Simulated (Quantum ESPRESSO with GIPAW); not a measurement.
# Solid-state NMR of Cs2NaScF6 by GIPAW, part 2 of 2

Aim: the magnetic shielding of every site in Cs2NaScF6.

Quantum ESPRESSO with GIPAW; PBEsol.

So far. Step 3 (Magnetic response): Cs, Sc and Na sit on cubic site symmetry, where the tensor must be isotropic. An axis of order three or more runs through F, so two principal values coincide and the skew is ±1. In this run the largest span is that of F (site symmetry 4mm), with principal values 82.5, 82.5 and 279.3 ppm.

### Step 4. From shieldings to shifts

Covalently bonded atoms count as neighbours within 1.18 times the sum of their radii. Otherwise a cation's neighbours lie within 1.2 times its shortest bond (1.3 for large cations, each anion's radius taken off where they differ), and an anion's are the cations that count it.

```csv
site,atom no.,atoms in cell,surroundings,bonds (Å),σ_iso (ppm)
Cs,1,2,CsF12,3.187,5528
Sc,3,1,ScF6,2.037,743
Na,4,1,NaF6,2.460,565.3
F,5,6,bound to ScNaCs4,2.04 to 3.19,148.1
```

Simulated spectrum: 19F MAS at 60 kHz, 20 T (801.6 MHz), lines broadened by 2 ppm; the axis counts ppm from the isotropic position of F, as −Δσ; rigid lattice, with dipolar and J couplings left out. Lines over 1.5 % of the strongest (ppm: area): 149.7: 0.02, 74.9: 0.30, 0.0: 1.00, -74.9: 0.17, -149.7: 0.07. Spinning sidebands lie 74.9 ppm apart.

### Step 5. Cost against result

Each row names what was changed: another mesh tests the sampling of the zone; another functional shows how far the paramagnetic term hangs on the exchange-correlation form.

Changes of σ_iso (ppm) against the run above (PBEsol, cutoffs 75 and 450 Ry, mesh 3×3×3, 41 min). Times are CPU times of pw.x and gipaw.x together, on 4 MPI ranks of Arm Neoverse V1, shared host; on a shared host they are rough.

```csv
run,CPU time,f-sum miss,Cs,Sc,Na,F
mesh 4×4×4,80 min,0.0032,+1.4,+0.0,+0.0,+0.3
Wu-Cohen,44 min,0.0080,+9.1,-2.3,+2.0,+0.6
```

The largest move is +9.1 ppm, on Cs, from Wu-Cohen.

### Step 6. A bad input

One more run, with a slip of the kind that is easily made.

Contents of scf.in:

```
&control
  calculation = 'scf'
  prefix = 'x'
  outdir = './tmp/'
  pseudo_dir = './'
/
&system
  ibrav = 0
  nat = 10
  ntyp = 4
  ecutwfc = 75
  ecutrho = 450
  nbnd = 40
/
&electrons
  conv_thr = 1.0d-10
  mixing_beta = 0.7
  electron_maxstep = 100
/
ATOMIC_SPECIES
  Cs 132.905 Cs.pbesol-spnd-kjpaw_psl.1.0.0-gipaw.UPF
  Sc 44.956 Sc.pbesol-spn-kjpaw_psl.1.0.0-gipaw.UPF
  Na 22.990 Na.pbesol-spn-kjpaw_psl.1.0.0-gipaw.UPF
  F 18.998 F.pbesol-n-kjpaw_psl.1.0.0-gipaw.UPF
CELL_PARAMETERS angstrom
  0.00000000 4.49644800 4.49644800
  4.49644800 0.00000000 4.49644800
  4.49644800 4.49644800 0.00000000
ATOMIC_POSITIONS crystal
  Cs 0.25000000 0.25000000 0.25000000
  Cs 0.75000000 0.75000000 0.75000000
  Sc 0.00000000 0.00000000 -0.00000000
  Na 0.50000000 0.50000000 0.50000000
  F 0.77353491 0.77353491 0.22646509
  F 0.77353491 0.22646509 0.77353491
  F 0.22646509 0.77353491 0.22646509
  F 0.22646509 0.77353491 0.77353491
  F 0.22646509 0.22646509 0.77353491
  F 0.77353491 0.22646509 0.22646509
K_POINTS automatic
  1 1 1 0 0 0
```

Run with:

```console
$ mpirun -np 4 pw.x -in scf.in > scf.out
```

This SCF reached its threshold; then the response:

Contents of nmr.in:

```
&inputgipaw
  job = 'nmr'
  prefix = 'x'
  tmp_dir = './tmp/'
  restart_mode = 'from_scratch'
  verbosity = 'low'
  q_gipaw = 0.01
  spline_ps = .true.
  conv_threshold = 1.0d-11
  use_nmr_macroscopic_shape = .false.
  pawproj(1) = .true.
  pawproj(2) = .true.
  pawproj(3) = .true.
  pawproj(4) = .true.
/
```

Run with:

```console
$ mpirun -np 4 gipaw.x -in nmr.in > nmr.out
```

Log:

```text
[banner, memory and clock lines left out]
[a note of our patched build left out]

     Parallelizing q-star over 1 images

     IMPORTANT: XC functional enforced from input :
     Exchange-correlation= PBESOL
                           (   1   4  10   8   0   0   0)
     Any further DFT definition will be discarded
     Please, verify this is what you really want

     Check: negative core charge=   -0.000002
[...]
projs nearly linearly dependent: l=0  n1,n2= 1, 2  s=  0.99599683
[...]
alpha_pv=     95.2700 eV

     spline_ps is .false., expect some extrapolation errors

     q-space interpolation up to    90.00 Rydberg

     GIPAW job: nmr
     NMR macroscopic correction: no
[...]
Computing the magnetic susceptibility     isolve=0    ethr=  0.1000E-10
     Starting from scratch
     k-point #    1 of     1      pool #  1    cpu time:       2.3

     End of magnetic susceptibility calculation

     f-sum rule (1st term):
           -79.5997         -0.0000         -0.0000
            -0.0000        -79.5997         -0.0000
[...]
Cs      1    anisotropy:      0.00    eta:    0.0000
[...]
Atom  2  Cs  pos: (  1.060660  1.060660  1.060660)  Total sigma:        4847.93
[...]
Atom  3  Sc  pos: (  0.000000  0.000000  0.000000)  Total sigma:         526.06
[...]
Sc      3    anisotropy:      0.00    eta:    0.0000
[...]
Atom  4  Na  pos: (  0.707107  0.707107  0.707107)  Total sigma:         567.04
[...]
Na      4    anisotropy:     -0.00    eta:    0.0000
[...]
Atom  5  F   pos: (  0.707107  0.707107  1.093944)  Total sigma:        -123.39
[...]
F       5    anisotropy:    -20.80    eta:    0.0000
[...]
Atom  6  F   pos: (  0.707107  1.093944  0.707107)  Total sigma:        -123.39
[...]
Atom  7  F   pos: (  0.707107  0.320270  0.707107)  Total sigma:        -123.39
[...]
Atom  8  F   pos: (  1.093944  0.707107  0.707107)  Total sigma:        -123.39
[...]
Atom  9  F   pos: (  0.707107  0.707107  0.320270)  Total sigma:        -123.39
[...]
Atom 10  F   pos: (  0.320270  0.707107  0.707107)  Total sigma:        -123.39
[...]
```

Run time: 2.3 min. Hardware: 4 MPI ranks of Arm Neoverse V1, shared host; peak memory 0.89 GiB; 9 min of CPU time.

The run ends without an error, but the fault (Gamma alone for a small cell) moves σ_iso of Cs by -679.6 ppm (both without the shape term); the f-sum rule is missed by 5.8 electrons. Its numbers are not to be used. The induced current is an integral over the zone, which one k-point of a small cell samples far too coarsely.

### Step 7. Summary of results

* 19F shielding without shape term: 148.1 ppm
* 23Na shielding without shape term: 565.3 ppm
* 45Sc shielding without shape term: 743 ppm
* 133Cs shielding without shape term: 5528 ppm

What this shows: 19F has one site (bound to ScNaCs4), with isotropic shielding 148.1 ppm (shape term left out). A shift needs a reference, δ = σ_ref − σ, fixed on measured compounds; for 19F of this kind at this level too few were at hand, or they scattered too widely about a line, so none is given. Going to mesh 4×4×4 changes no isotropic shielding by more than 1.4 ppm, a first measure of the error left in that respect. A higher cutoff was not carried through on these files. The largest change with the functional is 9.1 ppm in absolute shielding; part of that drops out once each functional has its own reference line. Spin-orbit coupling is missing, which matters for Cs. Semilocal functionals place the empty 3d states of Sc too low, which is known to deshield neighbouring F too much. The scalar-relativistic files are used with non-relativistic response operators, which weighs most on the heavy atoms' own shieldings. This build of gipaw.x prints that it is not audited and that its numbers are no references by themselves. It also reports spline_ps as false although the input sets it; why was not traced.

[Banner, clock, file and message-heading lines were taken out of the pw.x and gipaw.x logs.]

[Logs are printed without paths, hosts, clocks, repeated set-up lines and the standing remarks that a program may print on its own settings, such as how far it seeks lower states.]

[Hosts, paths, dates, database ids (printed as entryN), source tags and the programs' standing remarks are cut or masked in the printed files.]

[Where no reference line passes its bar on scatter, no shift is given, so a measured shift of this compound may stand uncompared.]

[This study's Quantum ESPRESSO runs used a patched development version (8.0dev).]
